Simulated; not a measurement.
# Bands by layer and vacuum level of the (111) face of CsCl-type RuSi (slab Ru8Si9), part 2 of 4

Wanted: the bands by layer, the work function or ionisation potential, and valence spectra of the (111) face of CsCl-type RuSi (slab Ru8Si9).

DFT, PBEsol, plane-wave PAW, default files, scalar-relativistic (the session's first sound run).

So far, work function, upper face (eV): step 3 (relaxation) 5.04.

### Step 4. Bands by layer

This is the main run. States are solved along the surface zone's path and weighed by where they lie along the normal, since photoemission sees the top layers.

Input file input.yaml:

```yaml
crystal:
  lattice:
    - [4.1240222094, 0.0, 0.0]
    - [2.0620111047, 3.5715079991, 0.0]
    - [0.0, 0.0, 26.4690001344]
  atoms:
    - { symbol: Si, position: [0.3333333333, 0.3333333333, 0.7508743553] }
    - { symbol: Ru, position: [0.6666666667, 0.6666666667, 0.7192866005] }
    - { symbol: Si, position: [0.0, 0.0, 0.6971132505] }
    - { symbol: Ru, position: [0.3333333333, 0.3333333333, 0.6573431724] }
    - { symbol: Si, position: [0.6666666667, 0.6666666667, 0.6281217723] }
    - { symbol: Ru, position: [0.0, 0.0, 0.595411142] }
    - { symbol: Si, position: [0.3333333333, 0.3333333333, 0.563607428] }
    - { symbol: Ru, position: [0.6666666667, 0.6666666667, 0.531803714] }
    - { symbol: Si, position: [0.0, 0.0, 0.5] }
    - { symbol: Ru, position: [0.3333333333, 0.3333333333, 0.468196286] }
    - { symbol: Si, position: [0.6666666667, 0.6666666667, 0.436392572] }
    - { symbol: Ru, position: [0.0, 0.0, 0.404588858] }
    - { symbol: Si, position: [0.3333333333, 0.3333333333, 0.3718782277] }
    - { symbol: Ru, position: [0.6666666667, 0.6666666667, 0.3426568276] }
    - { symbol: Si, position: [0.0, 0.0, 0.3028867495] }
    - { symbol: Ru, position: [0.3333333333, 0.3333333333, 0.2807133995] }
    - { symbol: Si, position: [0.6666666667, 0.6666666667, 0.2491256447] }
kpoints:
  mp_grid: { grid: [12, 12, 1] }
scf:
  occupations: { method: fermi_dirac, width: 0.05 }
  n_extra_bands: 14
hamiltonian:
  xc: pbesol
  pseudopotentials: { kind: paw }
output:
  forces: true
  write_potential: true
  volumetric_format: []
  dos:
    projected:
      site_lists:
        layer_1: [0]
        layer_2: [1]
        layer_3: [2]
        middle: [6, 7, 8, 9, 10]
        other_layers: [3, 4, 5, 11, 12, 13, 14, 15, 16]
    de: 0.05
    e_range: [-30, 12]
    method: { smearing: { sigma: 0.15, scheme: gaussian } }
  eigenstates:
    kpoints:
      - [-0.33333333, 0.33333333, 0.0]
      - [-0.375, 0.3125, 0.0]
      - [-0.41666667, 0.29166667, 0.0]
      - [-0.45833333, 0.27083333, 0.0]
      - [0.5, 0.25, 0.0]
      - [0.45833333, 0.22916667, 0.0]
      # [... 30 more points ...]
      - [-0.375, 0.25, 0.0]
      - [-0.35416667, 0.29166667, 0.0]
    e_range: [-8.0, 4.0]
    unfold:
      supercell_matrix: [[1, 0, 0], [0, 1, 0], [0, 0, 1]]
      layers:
        axis: 3
        edges: [0.098005, 0.357267, 0.391857, 0.608143, 0.642732, 0.901993]
```

Launch:

```console
$ dft run input.yaml --threads 4 --pin off --max-ram 14336MiB --backend cpu --events-out ev --progress --plain --runs-dir out
```

Numbers of over 12 decimals in the logs are rounded to 6 here.

Output:

```text
[...]
Crystal: 17 atoms, lattice volume = 389.861 Å³
Basis set: ecut = 420 eV, 7541 PW (Γ), exchange–correlation on 60×60×360 points (8 copies of the dense FFT grid, shifted against one another)
Bands: 96, of which v1, the nominal top of the filled ones, is band 82 counted from 1 (81 counted from 0)
Symmetry: 12 space group operations
[...]
k-points: 19 of 144
[...]
SCF iter   1: F=—  HF=-52134.008284 eV  |F-HF|=—  |Δ(HF+E_count)|=         —  Δρ=8.08e-3  dr2=4.86e-1  ethr=1.77e-3  ⟨swp⟩=10.1  Hψ=10128  notcnv=0  defer=19
[...]
SCF iter   8: F=-52133.952220 eV  HF=-52133.952220 eV  |F-HF|=4.77e-8  |Δ(HF+E_count)|=   6.38e-7  Δρ=3.91e-6  dr2=6.95e-8  ethr=6.10e-11  ⟨swp⟩=23.1  Hψ=19081  notcnv=0
SCF 1 converged in 8 iterations: F = -52133.952220 eV  dr2 = 6.95e-8
[...]
SCF converged after 8 iterations
Free energy (F): -52133.952220 eV
[...]
Internal energy: -52133.920913 eV  (E = F + TS)
E sigma→0 (E₀):  -52133.936567 eV
Entropy (-TS):   -0.031307 eV (-1.842 meV/atom)
Fermi energy:    7.891011 eV
[...]
--- Forces (eV/Å), atoms counted from 1 ---
  atom   1  Si     0.00000000     0.00000000    -0.01158208
  atom   2  Ru     0.00000000     0.00000000     0.00444621
  atom   3  Si    -0.00000000     0.00000000     0.00122494
  atom   4  Ru    -0.00000000     0.00000000     0.00978654
  atom   5  Si     0.00000000    -0.00000000     0.00182408
  atom   6  Ru     0.00000000    -0.00000000    -0.29867991
  atom   7  Si     0.00000000    -0.00000000    -0.02082555
  atom   8  Ru     0.00000000    -0.00000000    -0.16009152
  atom   9  Si     0.00000000     0.00000000     0.00000000
  atom  10  Ru     0.00000000     0.00000000     0.16009152
  atom  11  Si    -0.00000000     0.00000000     0.02082555
  atom  12  Ru     0.00000000     0.00000000     0.29867991
  atom  13  Si    -0.00000000     0.00000000    -0.00182408
  atom  14  Ru     0.00000000    -0.00000000    -0.00978654
  atom  15  Si    -0.00000000    -0.00000000    -0.00122494
  atom  16  Ru     0.00000000    -0.00000000    -0.00444621
  atom  17  Si     0.00000000    -0.00000000     0.01158208
  max |Σ_I F_I| component: 3.59e-17 eV/Å
--- Band table (eV; the first three rows and the last of 19) ---
  k-point 0: bands = [... 78 lower, 7.6472, 7.7833, 8.5132, 8.5132, 8.6403, 9.4459, 9.7953, 10.5328, ... 10 higher]
  k-point 1: bands = [... 78 lower, 7.5995, 8.0243, 8.2129, 8.4689, 8.7936, 9.6073, 9.7960, 9.9901, ... 10 higher]
  k-point 2: bands = [... 78 lower, 7.4141, 7.9403, 8.3045, 8.3599, 8.7291, 9.0769, 9.1891, 9.3867, ... 10 higher]
  k-point 18: bands = [... 78 lower, 6.4117, 6.4299, 6.4299, 7.6049, 7.6049, 8.6939, 8.6939, 9.1439, ... 10 higher]
```

Run time: 49 s. Hardware: 4 threads of Arm Neoverse V1, shared host; peak memory 1.7 GiB; 3.2 min of CPU time.

This step gave:

```
zero of energy                                 : Fermi level
share of occupied states in no projected shell : 0.0145 of the occupied states in the window
DOS at the Fermi level                         : 3.661 states/eV/cell
```

A(k,E), total over k along the path and E. Zero: Fermi level.

Ten even steps from '_' (0.2 eV⁻¹) to '@' (14.1 eV⁻¹), each cell a mean:
```
______..__..::__..::==**##**++::..............::::..________
______..::::..::::--++==::--++++--::::..::::::....::::______
::--======------==**++::..::--++++::....::::......::::==--::
++++==========++++==____....__::====++====------------==++++
::::::::::------::......::......::--::----------------::::::
__________..::::::::::::::::::::--::::..____________________
....____......--::--::::----::::..----::________________....
....::::..::--==------========--====--==++--::::::----::....
..::==++####********************++++====--========--::::::..
%%####******++++****++======++****##**++++++==----==++**##%%
@@%%**++====++****++++**##**++++****######****######%%%%@@@@
==++**######**==========--======----==++%%%%@@@@%%%%##**++==
%%####****++----..______________..::----==++##%%%%########%%
::::--==--::::::::::__________..::::::::----::::----==--::::
**++++======--::::..::::::::::....::::--====++++==------++**
::::::::----====++++**########**++++========++++++======--::
____..::::::------==++++++++++====------------==--==::______
----------==--------::::::::::::----======--::::------==----
--------::--==++----::::::::::::--------..__________::::::--
--::::::::..____..::::::----::::::....____..............::--
__________________..::::::::::::..______..____________....__
____________..::..______________..::::________....__________
```
Columns: k along the path (Å⁻¹) from 0 to 2.40; rows upwards: E (eV) from -7.7 to 3.07.

A(k,E), top over k along the path and E. Zero: Fermi level.

Values in eV⁻¹, 12 rows by 16 columns, each cell a mean:
```
0.07 0.24 0.65 0.85 0.76 1.37 2.13 1.92 1.00 0.76 0.72 0.69 0.69 0.63 0.21 0.07
1.34 1.38 1.22 1.12 1.54 1.72 0.74 1.06 1.79 1.29 0.92 0.67 0.59 0.78 1.24 1.34
1.08 0.99 0.94 1.18 1.36 0.76 0.75 0.72 1.06 1.15 0.99 1.03 1.04 1.02 1.02 1.08
0.91 0.68 0.70 0.94 0.97 1.04 1.14 1.11 0.92 1.20 0.92 0.31 0.29 0.28 0.57 0.91
0.71 1.45 1.94 1.96 1.70 1.82 1.73 1.78 1.80 1.50 1.71 1.94 1.86 1.80 1.33 0.68
3.08 2.37 1.99 2.06 2.09 1.85 1.88 1.83 1.96 2.41 2.44 2.06 1.64 2.01 2.52 3.13
2.15 2.24 2.02 1.40 0.86 0.66 0.51 0.59 0.69 1.00 1.65 2.59 3.23 2.88 2.42 2.15
1.03 1.31 1.34 1.20 1.06 0.99 0.68 0.85 1.03 1.12 1.22 1.26 1.17 1.13 1.15 1.01
1.03 0.91 1.06 1.26 1.64 1.96 2.28 2.12 1.85 1.48 1.33 1.42 1.51 1.42 1.05 1.06
1.14 1.18 1.25 1.27 1.14 0.97 1.07 1.03 0.99 1.18 1.00 0.68 0.54 0.74 1.13 1.15
0.57 0.51 0.36 0.37 0.47 0.66 0.71 0.70 0.60 0.41 0.34 0.31 0.30 0.31 0.42 0.55
0.07 0.08 0.22 0.70 0.70 0.48 0.37 0.39 0.58 0.75 0.40 0.19 0.22 0.20 0.16 0.09
```
Columns: k along the path (Å⁻¹) from 0 to 2.40; rows upwards: E (eV) from -7.7 to 3.07.

A(k,E), middle over k along the path and E. Zero: Fermi level.

Values in eV⁻¹, 12 rows by 16 columns, each cell a mean:
```
0.10 0.64 0.68 0.82 0.96 2.62 2.83 3.25 1.89 0.98 0.93 1.20 1.49 1.00 0.27 0.09
2.12 2.31 2.72 2.53 3.14 2.18 0.83 1.14 2.54 2.19 1.68 1.77 1.56 1.77 2.18 2.13
1.49 1.39 1.57 1.76 1.32 0.91 1.29 1.13 1.28 1.62 1.91 1.34 1.11 1.19 1.35 1.48
0.24 0.29 0.56 1.32 1.55 1.61 1.40 1.49 1.39 1.83 1.33 0.65 0.62 0.46 0.24 0.24
0.87 1.86 2.82 3.39 3.55 3.58 3.39 3.45 3.71 2.91 2.17 1.54 1.07 1.15 1.22 0.84
5.40 3.70 2.87 2.92 3.58 3.34 3.62 3.42 3.49 4.05 3.84 3.65 3.67 3.87 4.51 5.45
3.61 4.06 4.12 3.41 2.34 2.29 1.96 2.18 2.18 2.40 3.40 4.31 4.54 4.50 4.15 3.65
2.80 3.25 2.40 1.18 0.47 0.31 0.28 0.29 0.35 0.74 1.49 2.29 2.65 2.74 2.77 2.68
2.23 1.68 1.74 2.29 2.73 3.32 3.54 3.49 3.10 2.70 2.65 2.82 3.29 2.73 2.14 2.28
1.14 1.75 2.59 2.34 2.47 1.92 1.68 1.74 2.13 2.36 2.76 2.56 2.00 2.33 1.77 1.15
2.45 2.13 1.77 2.22 1.96 1.83 1.98 1.89 1.89 2.05 1.12 0.48 0.42 0.50 1.50 2.32
0.30 0.28 0.14 0.21 0.49 1.00 1.16 1.13 0.79 0.33 0.38 0.60 0.56 0.58 0.63 0.40
```
Columns: k along the path (Å⁻¹) from 0 to 2.40; rows upwards: E (eV) from -7.7 to 3.07.

Peaks of A(k,E) at the labelled points: for each region the eleven nearest the zero at most, each over 6 % of that point's highest, and the highest may be left out; weight and spread sum the levels within three half widths or 0.3 eV, so near peaks share levels. Peaks of the spectral function, the first 40 of 99 rows:

```
point  weight on  E (eV)  A (1/eV)  weight near the peak  rms spread of levels (eV)
    K      total   -3.02     14.36                     7                      0.106
    K      total    -2.7     10.12                     4                      0.147
    K      total    -2.2     18.01                     8                      0.133
    K      total   -1.96     15.65                     9                       0.16
    K      total   -1.82     13.69                     8                      0.161
    K      total    -1.6     15.27                     8                      0.134
    K      total   -1.48     16.61                     6                      0.074
    K      total   -0.28     8.243                     2                          0
    K      total     0.8     8.516                     2                          0
    K      total    1.32     11.26                     3                      0.038
    K      total    1.64     15.76                     4                       0.02
    K        top   -3.14     2.912                 1.307                      0.091
    K        top   -3.02     3.347                 1.307                      0.091
    K        top    -2.7     2.937                 1.006                      0.143
    K        top   -2.18     3.731                 1.873                      0.139
    K        top   -1.96     3.968                 2.189                      0.157
    K        top   -1.82     3.795                 1.839                      0.148
    K        top   -1.48      4.24                 1.313                      0.068
    K        top   -0.28     3.605                  0.89                          0
    K        top     0.8     3.772                 0.925                          0
    K        top    1.34     0.935                 0.576                      0.141
    K        top    1.66     4.709                 1.234                      0.019
    K     middle    -3.2     8.784                 3.364                      0.105
    K     middle   -3.02     5.126                 3.364                      0.105
    K     middle    -2.7     2.777                 1.193                      0.144
    K     middle    -2.2     9.028                 3.478                      0.124
    K     middle   -1.96     5.952                 3.754                      0.156
    K     middle   -1.82     4.795                 3.365                      0.165
    K     middle   -1.62     7.525                  3.19                      0.115
    K     middle   -0.28     0.598                 0.119                          0
    K     middle     0.8     0.808                 0.125                          0
    K     middle    1.32     8.109                 2.385                      0.039
    K     middle    1.62     4.139                 2.406                      0.146
    Γ      total   -2.26     10.03                     5                      0.126
    Γ      total      -2     14.88                     8                      0.179
    Γ      total   -1.82     13.18                     6                      0.103
    Γ      total    -1.5     6.448                     4                      0.226
    Γ      total   -1.18     15.45                     5                      0.113
    Γ      total   -0.78     10.18                     3                      0.068
    Γ      total   -0.44     6.231                     3                      0.098
```

The DOS has structure finer than the step of the table below, so its rows give means over 0.5 eV, whole bins alone (the curve runs from -14.6 to 2.83 eV). Peaks (eV: height): total -4.67: 13.7, -2.38: 19.7, -1.88: 21.8, 1.32: 14.4; Ru 4d -4.67: 9.28, -2.38: 15.7, -1.88: 17.8, 1.32: 8.88; Si 3p -5.58: 5.55, -4.28: 4.47, -2.48: 3.19, 1.43: 3.98; Si 3s -9.18: 5.26, -8.07: 2.85, 0.93: 1.36; Ru 5s -11.18: 0.883, -10.57: 0.887, -10.07: 0.771, -5.58: 0.680.

* holds the states left over by the projection beside any projected weight of its own. DOS against E, zero at the Fermi level; means over each step; values in states/eV/cell:

```csv
E (eV),total,Ru 4d,Si 3p,Si 3s,Ru 5s,Ru 5p*
-13.5,0,0,0,0,9.2e-7,0
-13.0,0.0649,5.6e-5,0.00180,0.0236,0.0392,1.6e-4
-12.5,0.543,0.00109,0.0279,0.202,0.308,0.00244
-12.0,1.07,0.00700,0.0990,0.420,0.533,0.00876
-11.5,1.52,0.0243,0.200,0.636,0.640,0.0181
-11.0,2.01,0.0591,0.325,0.894,0.701,0.0291
-10.5,2.76,0.158,0.510,1.31,0.729,0.0466
-10.0,3.50,0.342,0.659,1.80,0.635,0.0655
-9.5,6.11,1.21,0.943,3.33,0.507,0.113
-9.0,7.54,2.36,0.905,3.99,0.174,0.114
-8.5,2.97,1.02,0.546,1.27,0.0959,0.0319
-8.0,4.91,1.46,1.05,2.14,0.204,0.0580
-7.5,2.70,1.03,0.733,0.821,0.0920,0.0224
-7.0,2.44,0.877,0.997,0.359,0.185,0.0236
-6.5,4.28,1.72,1.92,0.286,0.303,0.0516
-6.0,8.26,3.69,3.71,0.313,0.438,0.108
-5.5,11.4,5.45,4.86,0.392,0.543,0.174
-5.0,9.83,5.81,3.39,0.243,0.192,0.193
-4.5,13.0,8.60,3.99,0.111,0.0586,0.287
-4.0,10.1,6.66,2.87,0.260,0.0920,0.186
-3.5,8.64,6.10,1.63,0.530,0.250,0.129
-3.0,15.4,12.4,2.14,0.342,0.268,0.237
-2.5,19.0,15.0,3.04,0.287,0.383,0.285
-2.0,19.4,15.7,2.57,0.304,0.443,0.417
-1.5,17.6,14.1,2.25,0.456,0.333,0.480
-1.0,13.6,10.3,2.19,0.393,0.259,0.408
-0.5,9.30,6.01,2.25,0.432,0.236,0.375
0.0,3.50,1.78,0.982,0.376,0.0989,0.261
0.5,3.18,1.36,1.05,0.466,0.0757,0.233
1.0,10.3,5.88,2.87,1.08,0.220,0.252
1.5,12.7,7.35,3.68,1.03,0.262,0.347
2.0,8.79,3.96,3.37,0.889,0.162,0.403
2.5,6.00,1.85,2.72,0.995,0.0769,0.353
```

Sums over each group's atoms; a table of it gives point samples, which can step over narrow peaks. DOS of the group against E, zero at the Fermi level; 7 of 14 lines; values in states/eV:

```csv
E (eV),other layers: Ru 4d,middle: Ru 4d,other layers: Si 3p,layer 2: Ru 4d,middle: Si 3p,other layers: Si 3s,middle: Si 3s
-14,0,0,0,0,0,0,0
-13,1.5e-5,1.0e-5,4.2e-4,0,2.3e-4,0.00325,0.00805
-12,0.00413,0.00186,0.0315,5.5e-4,0.0514,0.180,0.190
-11,0.0308,0.0200,0.131,0.00525,0.140,0.373,0.347
-10,0.203,0.117,0.308,0.0268,0.269,0.727,0.812
-9,1.64,0.629,0.379,0.175,0.364,2.17,1.17
-8,1.02,0.143,0.565,0.368,0.126,1.06,0.236
-7,0.494,0.296,0.327,0.0511,0.583,0.180,0.0382
-6,2.14,1.21,1.46,0.224,1.84,0.117,0.112
-5,3.37,1.56,1.45,0.556,1.12,0.101,0.0773
-4,4.11,1.82,1.30,0.848,0.888,0.143,0.0159
-3,7.51,3.77,0.962,1.35,0.607,0.162,0.0256
-2,9.72,3.74,1.21,2.45,0.676,0.119,0.102
-1,7.08,1.95,1.01,1.34,0.434,0.169,0.0961
0,1.03,0.398,0.425,0.316,0.192,0.183,0.128
1,3.70,1.36,1.36,1.03,0.565,0.563,0.224
2,2.66,0.703,1.54,0.465,0.917,0.389,0.317
```

This run's widths, added to any smearing of the DOS itself: Gaussian 0.35 eV, Lorentzian 0.2 eV plus 0.03 an eV of depth. The intensity by binding energy, zero at the Fermi level; values in % of the maximum within 13 eV:

```csv
binding energy (eV),21.2 eV,40.8 eV,400 eV,1486.7 eV,5414.7 eV
-1.0,1.83,1.82,1.88,1.88,1.96
-0.5,3.25,3.25,3.36,3.35,3.51
0.0,12.7,12.9,13.3,13.3,14.3
0.5,40.9,40.6,42.3,42.2,43.8
1.0,66.9,66.2,67.7,67.9,68.8
1.5,89.3,88.5,89.6,90.0,90.5
2.0,98.7,99.0,98.7,98.5,98.4
2.5,92.9,92.1,93.3,93.2,93.0
3.0,76.1,73.8,76.6,77.1,77.6
3.5,47.7,47.3,48.9,48.8,50.2
4.0,45.5,44.9,46.9,46.4,46.7
4.5,50.7,49.3,52.4,51.7,51.3
5.0,39.5,37.8,41.5,41.1,42.1
5.5,33.5,32.0,36.4,35.9,38.6
6.0,24.2,22.5,26.8,26.5,29.5
6.5,13.8,12.7,15.7,15.7,18.6
7.0,8.83,8.52,10.6,10.8,13.9
7.5,8.93,9.50,11.4,11.8,16.6
8.0,10.2,11.5,14.0,14.8,22.8
8.5,9.34,9.70,12.9,14.3,22.7
9.0,12.1,12.0,17.5,20.2,34.1
9.5,8.57,8.65,13.9,16.5,30.8
10.0,4.19,4.45,7.95,9.72,20.6
10.5,2.39,2.69,5.25,6.63,15.7
11.0,1.37,1.70,3.60,4.71,12.1
11.5,-,1.14,2.54,3.43,9.45
12.0,-,0.768,1.73,2.39,6.84
12.5,-,0.529,1.10,1.51,4.24
13.0,-,0.378,0.650,0.833,2.04
13.5,-,0.299,0.441,0.525,1.08
14.0,-,0.252,0.349,0.400,0.743
14.5,-,0.218,0.291,0.328,0.572
```

Maxima picked by a test of local sharpness, so broad peaks and shoulders can be missing; peaks within 0.45 eV of a curve's cut are left out. Valence peaks, by row:

| photon energy (eV) | binding energy (eV) | height (% of the maximum within 13 eV) | main shell | its share (%) |
| --- | --- | --- | --- | --- |
| 21.2 | 9.05 | 12.2 | Ru 4d | 91.88 |
| 21.2 | 8 | 10.19 | Ru 4d | 92.52 |
| 21.2 | 4.45 | 50.97 | Ru 4d | 97.84 |
| 21.2 | 1.85 | 100 | Ru 4d | 99.09 |
| 40.8 | 9.05 | 12.1 | Ru 4d | 84.38 |
| 40.8 | 8 | 11.53 | Ru 4d | 85.31 |
| 40.8 | 4.4 | 49.82 | Ru 4d | 96.88 |
| 40.8 | 1.9 | 100 | Ru 4d | 98.61 |
| 400 | 9.1 | 17.98 | Ru 4d | 60.53 |
| 400 | 8.05 | 14.09 | Ru 4d | 64.83 |
| 400 | 4.45 | 52.6 | Ru 4d | 92.35 |
| 400 | 1.85 | 100 | Ru 4d | 96.41 |
| 1487 | 9.1 | 20.84 | Ru 4d | 53.98 |
| 1487 | 8.05 | 14.99 | Ru 4d | 60.61 |
| 1487 | 4.45 | 51.9 | Ru 4d | 95.19 |
| 1487 | 1.85 | 100 | Ru 4d | 97.07 |
| 5415 | 9.15 | 36.05 | Si 3s | 63.06 |
| 5415 | 8.1 | 23.28 | Si 3s | 55.55 |
| 5415 | 4.45 | 51.46 | Ru 4d | 92.6 |
| 5415 | 1.85 | 100 | Ru 4d | 93.17 |

The planar mean, electrostatic potential oscillates, so the rows of the table below give means over windows of 1.62 Å about each position, cut where the curve ends. Its maxima inside the range that stand out by 2 % of the span (Å: eV): 8.4: -10.5, 9.9: -11.8, 11.6: -11.5, 13.2: -11.4, 14.9: -11.5, 16.6: -11.8, 18.1: -10.5. Its minima: 7.5: -17.3, 9.3: -14.8, 10.7: -14.7, 12.4: -14.9, 14.1: -14.9, 15.7: -14.7, 17.2: -14.8, 19.0: -17.3.

From the Fermi level. The planar mean, electrostatic potential by z; means over each step:

z (Å), planar mean, electrostatic potential (eV) and a bar from the least value:
```
     0.81        5.0 ##############################
     2.43        5.0 ##############################
     4.05        5.0 ##############################
     5.67        1.2 ########################
     7.29      -13.9 
     8.91      -12.8 ##
    10.53      -13.4 #
    12.15      -13.5 #
    13.77      -13.5 #
    15.39      -13.3 #
    17.01      -13.2 ##
    18.63      -14.2 
    20.25       -3.8 ################
    21.87        4.8 ##############################
    23.49        5.0 ##############################
    25.11        5.0 ##############################
```

[end of part 2 of 4]

[Logs are printed without paths, hosts, clocks, repeated set-up lines and the standing remarks that a program may print on its own settings, such as how far it seeks lower states.]

[Hosts, paths, dates, database ids (printed as entryN), source tags and the programs' standing remarks are cut or masked in the printed files.]

[Maps of the electrostatic potential energy from the program leave out the sawtooth potential of an applied field or a dipole correction, so their vacuum need not be flat; work functions include it.]
